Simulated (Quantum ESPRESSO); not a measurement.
## NaF (Villiaumite): a worked LO-TO splitting

Wanted: the LO mode of NaF (Villiaumite) from the TO mode and the field response.

Program: Quantum ESPRESSO 7.5. Level of theory: DFT LDA, scalar-relativistic, plane waves, PseudoDojo norm-conserving pseudopotentials. Results are calculated unless marked as measured.

## Step 1: The relaxed structure

It takes space group Fm-3m (No. 225, cubic). The conventional cell has a = 4.502 Å, b = 4.502 Å, c = 4.502 Å, α = 90.00°, β = 90.00°, γ = 90.00°. Nearest to Na lie 6 F at 2.25 Å. Nearest to F lie 6 Na at 2.25 Å. Farther neighbours and most contacts between anions are not listed.

This is the cell after its relaxation at this level of theory, not the database cell from which that began.

## Step 2: What the response run gave

A linear-response run on the relaxed cell, with the response to an electric field; only its zone-centre results are used. Cutoff 97 Ry, k mesh 8×8×8.

Log:

```text
[banners, grids, parts of the stress and lines that vanish by symmetry left out]
Program PHONON v.7.5
     Reading xml data from directory:

[...]
Exchange-correlation= PW
                           (   1   4   0   0   0   0   0)
[...]
(   8 q-points):
[...]
kinetic-energy cut-off    =      97.0000  Ry
     charge density cut-off    =     388.0000  Ry
     convergence threshold     =      1.0E-18
[...]
Exchange-correlation= PW
                           (   1   4   0   0   0   0   0)
[...]
q = (   0.0000000   0.0000000   0.0000000 )
     49 Sym.Ops. (with q -> -q+G )
     G cutoff =  355.6913  (  19795 G-vectors)     FFT grid: ( 40, 40, 40)
     number of k points=    29
[...]
Mode symmetry, O_h (m-3m)  point group:
[...]
Dielectric constant
[...]
End of electric fields calculation
          Dielectric constant in cartesian axis
          (       1.930666975      -0.000000000       0.000000000 )
          (      -0.000000000       1.930666975       0.000000000 )
          (       0.000000000       0.000000000       1.930666975 )
          Effective charges (d Force / dE) in cartesian axis without acoustic sum rule applied (asr)
           atom    1  Na    Mean Z*:        0.99905
      Ex  (        0.99905        0.00000        0.00000 )
      Ey  (        0.00000        0.99905       -0.00000 )
      Ez  (        0.00000       -0.00000        0.99905 )
           atom    2  F     Mean Z*:       -0.99842
      Ex  (       -0.99842        0.00000        0.00000 )
      Ey  (        0.00000       -0.99842       -0.00000 )
      Ez  (        0.00000       -0.00000       -0.99842 )
          Effective charges Sum: Mean:        0.00063
[...]
Effective charges (d Force / dE) in cartesian axis with asr applied:
           atom    1  Na    Mean Z*:        0.99874
[...]
atom    2  F     Mean Z*:       -0.99874
[...]
Representation #   1 modes #   1   2   3
[...]
End of self-consistent calculation
     Convergence has been achieved
     Representation #   2 modes #   4   5   6
[...]
End of self-consistent calculation
     Convergence has been achieved
[...]
Dielectric constant in cartesian axis
          (       1.930666975      -0.000000000       0.000000000 )
          (      -0.000000000       1.930666975       0.000000000 )
          (       0.000000000       0.000000000       1.930666975 )
          Effective charges (d Force / dE) in cartesian axis without acoustic sum rule applied (asr)
           atom    1  Na    Mean Z*:        0.99905
[...]
Mode symmetry, C_s (m)     point group:
[...]
q = (    0.530330086  -0.176776695   0.530330086 )
[...]
Mode symmetry, C_s (m)     point group:
     freq (   1-   1) =        159.2  [cm-1]   --> A''
     freq (   2-   2) =        205.7  [cm-1]   --> A'
     freq (   3-   3) =        244.3  [cm-1]   --> A'
     freq (   4-   4) =        266.9  [cm-1]   --> A''
     freq (   5-   5) =        286.0  [cm-1]   --> A'
     freq (   6-   6) =        316.3  [cm-1]   --> A'
[...]
Mode symmetry, C_2v (mm2)  point group:
[...]
q = (    0.353553391   0.000000000   0.353553391 )
[...]
Mode symmetry, C_2v (mm2)  point group:
     freq (   1-   1) =        168.6  [cm-1]   --> B_2  D_4  S_4
     freq (   2-   2) =        195.7  [cm-1]   --> B_1  D_3  S_3
     freq (   3-   3) =        222.8  [cm-1]   --> B_1  D_3  S_3
     freq (   4-   4) =        249.9  [cm-1]   --> A_1  D_1  S_1
     freq (   5-   5) =        292.1  [cm-1]   --> B_2  D_4  S_4
     freq (   6-   6) =        336.1  [cm-1]   --> A_1  D_1  S_1
[...]
Mode symmetry, D_4h(4/mmm) point group:
[...]
Convergence has been achieved
[...]
Convergence has been achieved
[...]
Convergence has been achieved
[...]
Convergence has been achieved
[...]
q = (    0.000000000  -0.707106781   0.000000000 )
[...]
freq (    5) =       8.710506 [THz] =     290.551214 [cm-1]
     freq (    6) =       9.328272 [THz] =     311.157651 [cm-1]
[...]
Mode symmetry, D_4h(4/mmm) point group:
     freq (   1-   2) =        144.3  [cm-1]   --> E_u  X_5' M_5'
     freq (   3-   3) =        265.6  [cm-1]   --> A_2u X_4' M_4'
     freq (   4-   5) =        290.6  [cm-1]   --> E_u  X_5' M_5'
     freq (   6-   6) =        311.2  [cm-1]   --> A_2u X_4' M_4'
[...]
Mode symmetry, D_2d (-42m) point group:
[...]
Representation #   1 mode #   1
[...]
Convergence has been achieved
     Representation #   2 mode #   2
[...]
Convergence has been achieved
     Representation #   3 modes #   3   4
[...]
End of self-consistent calculation
     Convergence has been achieved
     Representation #   4 modes #   5   6
[...]
End of self-consistent calculation
     Convergence has been achieved
[...]
q = (   -0.353553391  -0.707106781   0.000000000 )
[...]
freq (    1) =       6.435552 [THz] =     214.666899 [cm-1]
     freq (    2) =       6.435552 [THz] =     214.666899 [cm-1]
     freq (    3) =       6.782505 [THz] =     226.240028 [cm-1]
     freq (    4) =       7.492094 [THz] =     249.909367 [cm-1]
     freq (    5) =       9.013733 [THz] =     300.665769 [cm-1]
     freq (    6) =       9.013733 [THz] =     300.665769 [cm-1]
[...]
Mode symmetry, D_2d (-42m) point group:
     freq (   1-   2) =        214.7  [cm-1]   --> E    X_5  W_3
     freq (   3-   3) =        226.2  [cm-1]   --> B_2  X_3  W_2
     freq (   4-   4) =        249.9  [cm-1]   --> A_1  X_1  W_1
     freq (   5-   6) =        300.7  [cm-1]   --> E    X_5  W_3

   JOB DONE.
```

| quantity | value |
| --- | --- |
| cell volume Ω (Å³) | 22.813 |
| mass of Na (u) | 22.990 |
| mass of F (u) | 18.998 |
| Born charge of Na, raw (e) | 0.999 |
| Born charge of F, raw (e) | -0.998 |
| ε∞ | 1.931 |
| ω(TO) after the sum rule (cm⁻¹) | 276.1 |

## Step 3: The calculation

The charges must sum to zero over the cell; taking off their mean, 0.000 e, leaves Z* = 0.999 e on Na. In the polar mode Na moves against F, so the reduced mass is μ = 22.99 × 19.00 / 41.99 = 10.402 u.

A longitudinal wave builds up a field that adds to the restoring force: ω(LO)² = ω(TO)² + 4π Z*² / (μ Ω ε∞), in Hartree atomic units. With μ = 18962 electron masses and Ω = 153.95 bohr³ the second term is 2.2238e-06 Ha², or 107118 cm⁻² (1 Ha = 219474.6 cm⁻¹).

So ω(LO) = √(76209 + 107118) = 428.2 cm⁻¹, and by the Lyddane-Sachs-Teller relation ε₀ = ε∞ (ω(LO)/ω(TO))² = 4.64.

## Step 4: Check against the program

The analysis program adds the same non-analytic term to the full matrix, here for q along (1 0 0).

Log:

```text
[banner, memory and clock lines left out]
Program DYNMAT v.7.5

     Reading Dynamical Matrix from file x.dyn1
     ...Force constants read
     ...epsilon and Z* read

     Polarizability (A^3 units)
     multiply by 0.763229 for Clausius-Mossotti correction
         1.689565   -0.000000    0.000000
        -0.000000    1.689565    0.000000
         0.000000    0.000000    1.689565

     IR activities are in (D/A)^2/amu units

# mode   [cm-1]    [THz]      IR
    1     -0.00   -0.0000    0.0000
    2     -0.00   -0.0000    0.0000
    3      0.00    0.0000    0.0000
    4    276.06    8.2761    2.2123
    5    276.06    8.2761    2.2123
    6    428.18   12.8365    2.2123
```

ε₀ comes from the program's run without a direction of q.

| quantity | by hand | program |
| --- | --- | --- |
| ω(LO) (cm⁻¹) | 428.2 | 428.2 |
| ε₀ | 4.64 | 4.64 |

## Step 5: Outcome

- TO mode: 276.1 cm⁻¹
- LO mode: 428.2 cm⁻¹
- static dielectric constant: 4.645

In words: The LO mode of NaF (Villiaumite) lies at 428 cm⁻¹, 152 cm⁻¹ above the TO mode; the formula meets the program within 0.1 cm⁻¹, as it must for a cubic crystal with one polar mode. ω(LO)² − ω(TO)² goes with Z*²/ε∞: an error of 5 % in ε∞ would move the LO mode by 6.0 cm⁻¹, and semilocal functionals tend to overestimate ε∞. These are harmonic values at zero temperature, at the volume of this functional, for the structure held cubic; stability elsewhere in the zone is no part of this calculation.

Measured cost of this study's runs, whether or not they are used above (LDA, NaF, 2 atoms, k-mesh 8×8×8, cutoff 97 Ry), on shared hosts:

| program | run | q-mesh | hardware | runs | wall time |
| --- | --- | --- | --- | --- | --- |
| Quantum ESPRESSO's pw.x | SCF | – | 4 MPI ranks of Intel Xeon at 2.50GHz (Skylake/Cascade Lake) | 1 | 10 s |
| Quantum ESPRESSO's ph.x | phonons by linear response | 4×4×4 | 4 MPI ranks of Intel Xeon at 2.50GHz (Skylake/Cascade Lake) | 1 | 48 min |
| Quantum ESPRESSO's dynmat.x | zone-centre modes, IR and Raman | – | 1 thread of Intel Xeon at 2.50GHz (Skylake/Cascade Lake) | 2 | 0.73 to 0.84 s each |

Each time is that of one step. Some steps read the files of earlier runs, which need not all be listed here.

[Host names and launcher messages were left out of these logs when they were recorded.]

[Logs are printed without paths, hosts, clocks, repeated set-up lines and the standing remarks that a program may print on its own settings, such as how far it seeks lower states.]

[Hosts, paths, dates, database ids (printed as entryN), source tags and the programs' standing remarks are cut or masked in the printed files.]
